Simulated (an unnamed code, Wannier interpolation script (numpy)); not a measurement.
# AgPd: Hall response under strain

How sensitive is the Hall response of AgPd to the lattice?

Program: the unnamed code. Level of theory: PBE, plane waves, spinors with spin–orbit coupling; Wannier interpolation. Results are calculated unless marked as measured.

This is a report of a sequence of runs, with most program output left out.

**1. Set-up**

Symmetry: R-3m, No. 166, trigonal system. Conventional cell: a = 2.824 Å, b = 2.824 Å, c = 13.903 Å, α = 90.00°, β = 90.00°, γ = 120.00°. Ag has 6 Ag at 2.82 Å and 6 Pd at 2.83 Å nearest. Pd has 6 Pd at 2.82 Å and 6 Ag at 2.83 Å nearest. Farther neighbours are not listed.

The cell is taken from the Materials Project. The cell comes from a database of computed structures and need not be a phase that has been made.

**2. SCF on spinors, the unnamed code**

Without spin–orbit coupling the spin Hall conductivity of a non-magnetic crystal vanishes, so the run uses two-component states. It also sets the energy scale for the windows of the Wannier step. A path through the zone is solved too, as a test for the model.

input.yaml

```yaml
crystal:
  lattice:
    - [1.4119428162, 0.815185565, 4.6343553347]
    - [-1.4119428162, 0.815185565, 4.6343553347]
    - [0.0, -1.6303711301, 4.6343553347]
  atoms:
    - { symbol: Ag, position: [0.0, 0.0, 0.0] }
    - { symbol: Pd, position: [0.5, 0.5, 0.5] }
kpoints:
  mp_grid: { grid: [9, 9, 9] }
  band_path:
    path:
      - [0.0, 0.0, 0.0]
      - [0.5, 0.5, 0.5]
      - [0.8127060021, 0.1872939979, 0.5]
      - [0.5, -0.1872939979, 0.1872939979]
      - [0.5, 0.0, 0.0]
      - [0.0, 0.0, 0.0]
    npoints: 15
scf:
  occupations: { method: fermi_dirac, width: 0.05 }
  n_extra_bands: 17
  max_iter: 120
hamiltonian:
  xc: pbe
magnetization:
  noncollinear: true
  spin_orbit: true
output:
  write_bands: true
  eigenvalues: true
checkpoint:
  write: ck
```

Command:

```
> dft run input.yaml --threads 2 --pin off --max-ram 5120MiB --backend cpu --events-out ev --progress --plain --runs-dir out
```

The job ended after 22 s (2 threads of Arm Neoverse V1, shared host; peak memory 0.54 GiB; 44 s of CPU time).

This step gave:

* Fermi energy: 18.11 eV

The run, held to time reversal, converged; its Fermi energy lies at 18.11 eV on this program's zero.

**3. Wannier functions**

Hall sums need up to millions of k-points, far too many to solve directly. Wannier functions carry the Hamiltonian from a coarse mesh to any point. States in the frozen window are kept exactly on the mesh, and the wide outer window gives the s and p orbitals states to project on.

Trial orbitals: Ag 5s, Ag 5p, Ag 4d, Pd 5s, Pd 5p and Pd 4d (36 spinor functions). The windows are counted from the Fermi energy of the run before: outer to 39.2 eV above it, frozen to 3.0 eV.

input.yaml, the sections that differ from step 2:

```yaml
kpoints:
  mp_grid: { grid: [9, 9, 9] }
checkpoint:
  read: ck
output:
  wannier:
    kmesh: [6, 6, 6]
    projections:
      - { species: Ag, l: s, shell: 5 }
      - { species: Ag, l: p, shell: 5 }
      - { species: Ag, l: d, shell: 4 }
      - { species: Pd, l: s, shell: 5 }
      - { species: Pd, l: p, shell: 5 }
      - { species: Pd, l: d, shell: 4 }
    seedname: w
    disentanglement: { window: [10.7, 57.29], frozen_window: [10.7, 21.11] }
# crystal, scf, hamiltonian, magnetization: as in step 2
```

Wall time 74 s (2 threads); peak memory 1.5 GiB.

The run wrote the overlaps, projections and energies for the next step.

**4. Berry-phase sums**

The spin Berry curvature peaks sharply where spin–orbit coupling splits states near the Fermi energy, so the sum is repeated on finer meshes, and a temperature smooths the occupation step.

A script picks the subspace from the projections, lowers the spread by a short descent, and takes spin and orbital operators from the orthonormalised projections. Pairs of states closer than 0.02 eV are damped in the spin and orbital sums (the key broadening serves the optics alone). Meshes are rounded to multiples of the Wannier mesh, and the results are averaged over the point group, which imposes its zeros and equalities. The tops of the windows are set anew from the energies on the Wannier mesh. The key l_leaves_out drops the listed p shells from the orbital operator. 

berry.in

```
seed = w
model = projections
fermi_energy = 18.11173
temperature = 100
threads = 2
electrons = 21
meshes = 12 12 12  30 30 30  42 42 42
reduce_mesh = true
outer_window = 10.7 55.34
frozen_window = 10.7 21.11
subspace_iterations = 15
spread_steps = 150
start = atomic
l_leaves_out = 2 5  # p shells of the metals
broadening = 0.05
bands_file = bands.tsv
path = 0 0 0  0.5 0.5 0.5  0.812706 0.187294 0.5  0.5 -0.187294 0.187294  0.5 0 -0  0 0 0
check_window = 1.5
```

Command:

```
> python berry.py berry.in
```

Run time: 62 s. Hardware: 2 threads; peak memory 0.98 GiB.

Counting electrons on the dense mesh moves the Fermi energy by -31 meV from the typed one; the mesh and smearing of the self-consistent run and the miss of the model all enter. All sums of the script use the moved value.

The model follows the run's bands within 1.5 eV of the Fermi energy to 4.5 meV r.m.s. and 25 meV at worst, inside the 50 and 400 meV that were set as limits.

On the meshes from coarse to fine the spin Hall component z:xy at 100 K reads 485, 1173 and 919 (hbar/e) S/cm. The last step changes it by about 28 %, so the sum is not converged.

T = 100 K, mesh [42, 42, 42]. Table of spin Hall conductivity by shift of the Fermi energy, zero at the neutral filling; values in (hbar/e) S/cm:

| shift of the Fermi energy (eV) | z:xy | x:yz | y:zx |
| --- | --- | --- | --- |
| -1.50 | -73.9 | 147 | 216 |
| -1.40 | -64.9 | 259 | 202 |
| -1.35 | -30 | 396 | 313 |
| -1.25 | -126 | 453 | 381 |
| -1.20 | -247 | 433 | 374 |
| -1.10 | -21.4 | 640 | 574 |
| -1.00 | 387 | 778 | 686 |
| -0.95 | 498 | 771 | 684 |
| -0.85 | 742 | 1024 | 907 |
| -0.75 | 928 | 977 | 891 |
| -0.70 | 1033 | 865 | 840 |
| -0.60 | 1166 | 624 | 637 |
| -0.55 | 1067 | 573 | 576 |
| -0.45 | 975 | 462 | 471 |
| -0.35 | 910 | 452 | 441 |
| -0.30 | 973 | 434 | 422 |
| -0.20 | 1090 | 420 | 403 |
| -0.10 | 1052 | 411 | 392 |
| -0.05 | 988 | 412 | 393 |
| 0.00 | 919 | 414 | 396 |
| 0.05 | 843 | 382 | 366 |
| 0.10 | 758 | 314 | 304 |
| 0.20 | 538 | 446 | 435 |
| 0.30 | 394 | 355 | 346 |
| 0.35 | 360 | 257 | 254 |
| 0.45 | 288 | 255 | 256 |
| 0.55 | 240 | 234 | 235 |
| 0.60 | 222 | 218 | 218 |
| 0.70 | 193 | 189 | 190 |
| 0.75 | 181 | 177 | 178 |
| 0.85 | 160 | 161 | 162 |
| 0.95 | 144 | 151 | 152 |
| 1.00 | 137 | 148 | 149 |
| 1.10 | 124 | 135 | 136 |
| 1.20 | 113 | 123 | 124 |
| 1.25 | 108 | 119 | 120 |
| 1.35 | 99.9 | 115 | 116 |
| 1.40 | 96.2 | 112 | 113 |
| 1.50 | 88.7 | 106 | 107 |

**5. SCF on spinors, the unnamed code**

The cell is changed (volume strain -0.030, counted from the unstrained cell), and the chain is run anew.

The cell differs from the one that the last finished run ended in (a 4.913 → 4.863 Å, b 4.913 → 4.863 Å, c 4.913 → 4.863 Å).

input.yaml, the sections that differ from step 3:

```yaml
crystal:
  lattice:
    - [1.39767979, 0.8069508, 4.58754046]
    - [-1.39767979, 0.8069508, 4.58754046]
    - [0.0, -1.61390161, 4.58754046]
  atoms:
    - { symbol: Ag, position: [0.0, 0.0, 0.0] }
    - { symbol: Pd, position: [0.5, 0.5, 0.5] }
kpoints:
  mp_grid: { grid: [9, 9, 9] }
  band_path:
    path:
      - [0.0, 0.0, 0.0]
      - [0.5, 0.5, 0.5]
      - [0.8127060021, 0.1872939979, 0.5]
      - [0.5, -0.1872939978, 0.1872939979]
      - [0.4999999996, -3.0e-10, -4.0e-10]
      - [0.0, 0.0, 0.0]
    npoints: 15
output:
  write_bands: true
  eigenvalues: true
checkpoint:
  write: ck
# scf, hamiltonian, magnetization: as in step 3
```

Command:

```
> dft run input.yaml --threads 2 --pin off --max-ram 5120MiB --backend cpu --events-out ev --progress --plain --runs-dir out
```

It took 22 s on 2 threads; peak memory 0.54 GiB.

This step gave:

```yaml
fermi_energy: 18.86 eV
```

The run, held to time reversal, converged; its Fermi energy lies at 18.86 eV on this program's zero.

**6. Overlaps and projections**

The Wannier step is made anew for this run.

Trial orbitals: Ag 5s, Ag 5p, Ag 4d, Pd 5s, Pd 5p and Pd 4d (36 spinor functions). The windows are counted from the Fermi energy of the run before: outer to 40.0 eV above it, frozen to 3.0 eV.

input.yaml, the sections that differ from step 5:

```yaml
kpoints:
  mp_grid: { grid: [9, 9, 9] }
checkpoint:
  read: ck
output:
  wannier:
    kmesh: [6, 6, 6]
    projections:
      - { species: Ag, l: s, shell: 5 }
      - { species: Ag, l: p, shell: 5 }
      - { species: Ag, l: d, shell: 4 }
      - { species: Pd, l: s, shell: 5 }
      - { species: Pd, l: p, shell: 5 }
      - { species: Pd, l: d, shell: 4 }
    seedname: w
    disentanglement: { window: [11.22, 58.84], frozen_window: [11.22, 21.86] }
# crystal, scf, hamiltonian, magnetization: as in step 5
```

Run time: 74 s. Hardware: 2 threads; peak memory 1.5 GiB.

The run wrote the overlaps, projections and energies for the next step.

**7. Sums over the zone**

The script again builds its own model from the overlaps and sums it.

berry.in

```
seed = w
model = projections
fermi_energy = 18.85748
temperature = 100
threads = 2
electrons = 21
meshes = 12 12 12  30 30 30  42 42 42
reduce_mesh = true
outer_window = 11.22 58.74
frozen_window = 11.22 21.86
subspace_iterations = 15
spread_steps = 150
start = atomic
l_leaves_out = 2 5  # p shells of the metals
broadening = 0.1
bands_file = bands.tsv
path = 0 0 0  0.5 0.5 0.5  0.812706 0.187294 0.5  0.5 -0.187294 0.187294  0.5 -3e-10 -4e-10  0 0 0
check_window = 1.5
```

Command:

```
> python berry.py berry.in
```

Elapsed: 72 s, on 2 threads; peak memory 1 GiB; 1.7 min of CPU time.

Counting electrons on the dense mesh moves the Fermi energy by -28 meV from the typed one; the mesh and smearing of the self-consistent run and the miss of the model all enter. All sums of the script use the moved value.

The model follows the run's bands within 1.5 eV of the Fermi energy to 5.0 meV r.m.s. and 40 meV at worst, inside the 50 and 400 meV that were set as limits.

On the meshes from coarse to fine the spin Hall component z:xy at 100 K reads 471, 1151 and 903 (hbar/e) S/cm. The last step changes it by about 28 %, so the sum is not converged.

**8. SCF on spinors, the unnamed code**

The cell is changed (volume strain +0.060, counted from the unstrained cell), and the chain is run anew.

The cell differs from the one that the last finished run ended in (a 4.863 → 5.009 Å, b 4.863 → 5.009 Å, c 4.863 → 5.009 Å).

input.yaml, the sections that differ from step 6:

```yaml
crystal:
  lattice:
    - [1.439635, 0.83117365, 4.72524812]
    - [-1.439635, 0.83117365, 4.72524812]
    - [0.0, -1.66234731, 4.72524812]
  atoms:
    - { symbol: Ag, position: [0.0, 0.0, 0.0] }
    - { symbol: Pd, position: [0.5, 0.5, 0.5] }
kpoints:
  mp_grid: { grid: [8, 8, 8] }
  band_path:
    path:
      - [0.0, 0.0, 0.0]
      - [0.5, 0.5, 0.5]
      - [0.8127060023, 0.1872939977, 0.5]
      - [0.5000000003, -0.1872939981, 0.1872939979]
      - [0.4999999997, -6.0e-10, -2.0e-10]
      - [0.0, 0.0, 0.0]
    npoints: 15
output:
  write_bands: true
  eigenvalues: true
checkpoint:
  write: ck
# scf, hamiltonian, magnetization: as in step 6
```

Command:

```
> dft run input.yaml --threads 2 --pin off --max-ram 5120MiB --backend cpu --events-out ev --progress --plain --runs-dir out
```

It took 22 s on 2 threads; peak memory 0.51 GiB.

Numbers from this step:

| Quantity | Value |
| --- | --- |
| Fermi energy | 16.62 eV |

The run, held to time reversal, converged; its Fermi energy lies at 16.62 eV on this program's zero.

**9. Wannier functions**

Trial orbitals: Ag 5s, Ag 5p, Ag 4d, Pd 5s, Pd 5p and Pd 4d (36 spinor functions). The windows are counted from the Fermi energy of the run before: outer to 37.7 eV above it, frozen to 3.0 eV.

input.yaml, the sections that differ from step 8:

```yaml
kpoints:
  mp_grid: { grid: [8, 8, 8] }
checkpoint:
  read: ck
output:
  wannier:
    kmesh: [6, 6, 6]
    projections:
      - { species: Ag, l: s, shell: 5 }
      - { species: Ag, l: p, shell: 5 }
      - { species: Ag, l: d, shell: 4 }
      - { species: Pd, l: s, shell: 5 }
      - { species: Pd, l: p, shell: 5 }
      - { species: Pd, l: d, shell: 4 }
    seedname: w
    disentanglement: { window: [9.75, 54.3], frozen_window: [9.75, 19.62] }
# crystal, scf, hamiltonian, magnetization: as in step 8
```

The job ended after 78 s (2 threads; peak memory 1.5 GiB).

The run wrote the overlaps, projections and energies for the next step.

**10. Interpolation on dense meshes**

berry.in

```
seed = w
model = projections
fermi_energy = 16.61937
temperature = 100
threads = 2
electrons = 21
meshes = 12 12 12  30 30 30  42 42 42
reduce_mesh = true
outer_window = 9.75 52.62
frozen_window = 9.75 19.62
subspace_iterations = 15
spread_steps = 150
start = atomic
l_leaves_out = 2 5  # p shells of the metals
broadening = 0.1
bands_file = bands.tsv
path = 0 0 0  0.5 0.5 0.5  0.812706 0.187294 0.5  0.5 -0.187294 0.187294  0.5 -6e-10 -2e-10  0 0 0
check_window = 1.5
```

Command:

```
> python berry.py berry.in
```

Elapsed: 64 s, on 2 threads; peak memory 0.98 GiB.

Counting electrons on the dense mesh moves the Fermi energy by +74 meV from the typed one; the mesh and smearing of the self-consistent run and the miss of the model all enter. All sums of the script use the moved value.

The model follows the run's bands within 1.5 eV of the Fermi energy to 3.7 meV r.m.s. and 19 meV at worst, inside the 50 and 400 meV that were set as limits.

On the meshes from coarse to fine the spin Hall component z:xy at 100 K reads 488, 1071 and 928 (hbar/e) S/cm. The last step changes it by about 15 %, so the sum is not converged.

**11. The runs together**

| run | spin Hall conductivity ((hbar/e) S/cm) | miss along the path near the Fermi energy, r.m.s. (eV) | core-minutes |
| --- | --- | --- | --- |
| unstrained | 919 | 0.00454 | 5.3 |
| volume strain -0.030 | 903 | 0.00504 | 5.6 |
| volume strain +0.060 | 928 | 0.00374 | 5.5 |

The runs together, line z:xy. Table of spin Hall conductivity, z:xy by shift of the Fermi energy, zero at the neutral filling; values in (hbar/e) S/cm:

| shift of the Fermi energy (eV) | unstrained | volume strain -0.030 | volume strain +0.060 |
| --- | --- | --- | --- |
| -1.50 | -73.9 | -82.2 | 20 |
| -1.40 | -64.9 | -28.8 | -57.4 |
| -1.30 | -55.7 | -138 | -39.8 |
| -1.20 | -247 | -168 | -37.2 |
| -1.10 | -21.4 | 56.3 | -225 |
| -1.00 | 387 | 465 | 108 |
| -0.90 | 579 | 695 | 487 |
| -0.80 | 892 | 913 | 664 |
| -0.65 | 1106 | 1130 | 1036 |
| -0.55 | 1067 | 1128 | 1219 |
| -0.45 | 975 | 958 | 1036 |
| -0.35 | 910 | 855 | 994 |
| -0.25 | 1081 | 1114 | 1076 |
| -0.15 | 1099 | 1089 | 1090 |
| -0.05 | 988 | 944 | 1021 |
| 0.00 | 919 | 903 | 928 |
| 0.05 | 843 | 900 | 817 |
| 0.15 | 672 | 700 | 542 |
| 0.25 | 443 | 457 | 420 |
| 0.35 | 360 | 361 | 363 |
| 0.45 | 288 | 294 | 273 |
| 0.55 | 240 | 245 | 231 |
| 0.65 | 207 | 210 | 198 |
| 0.80 | 170 | 174 | 162 |
| 0.90 | 152 | 156 | 144 |
| 1.00 | 137 | 140 | 130 |
| 1.10 | 124 | 128 | 118 |
| 1.20 | 113 | 117 | 108 |
| 1.30 | 105 | 108 | 98.8 |
| 1.40 | 96.2 | 99 | 90.7 |
| 1.50 | 88.7 | 91.6 | 84.1 |

The three components z:xy, x:yz and y:zx, in (ħ/e) S/cm:

| run | z:xy | x:yz | y:zx |
| --- | --- | --- | --- |
| unstrained | 919 | 414 | 396 |
| volume strain -0.030 | 903 | 412 | 395 |
| volume strain +0.060 | 928 | 388 | 366 |

**12. Results**

```yaml
spin_hall_conductivity_z_xy_unstrained: 919 (hbar/e) S/cm, in doubt
spin_hall_conductivity_z_xy_volume_strain_minus_0p030: 903 (hbar/e) S/cm, in doubt
spin_hall_conductivity_z_xy_volume_strain_plus_0p060: 928 (hbar/e) S/cm, in doubt
```

**Reading.** The component that moves most, y:zx, spans 366 to 396 (ħ/e) S/cm over the 3 runs whose values stand, and z:xy spans 903 to 928. Atoms moved with the cell and were not relaxed. In doubt for unstrained: the spin Hall value (not converged in the mesh). In doubt for volume strain -0.030: the spin Hall value (not converged in the mesh). In doubt for volume strain +0.060: the spin Hall value (not converged in the mesh). Only the intrinsic part is computed; wherever there are carriers, scattering adds side-jump and skew parts of either sign. The cell comes from a database of computed structures and need not be a phase that has been made.

[Logs and program files are shortened in this print: banners, set-up blocks, solver, clock and traceback lines can be left out without a mark of their own.]

[Logs are printed without paths, hosts, clocks, repeated set-up lines and the standing remarks that a program may print on its own settings, such as how far it seeks lower states.]

[Hosts, paths, dates, database ids (printed as entryN), source tags and the programs' standing remarks are cut or masked in the printed files.]

[Where a cell is said to come from a database of computed structures, the database is the Materials Project.]

[Lattice constants of own cells that a recipe calls measured were typed without a cited source.]
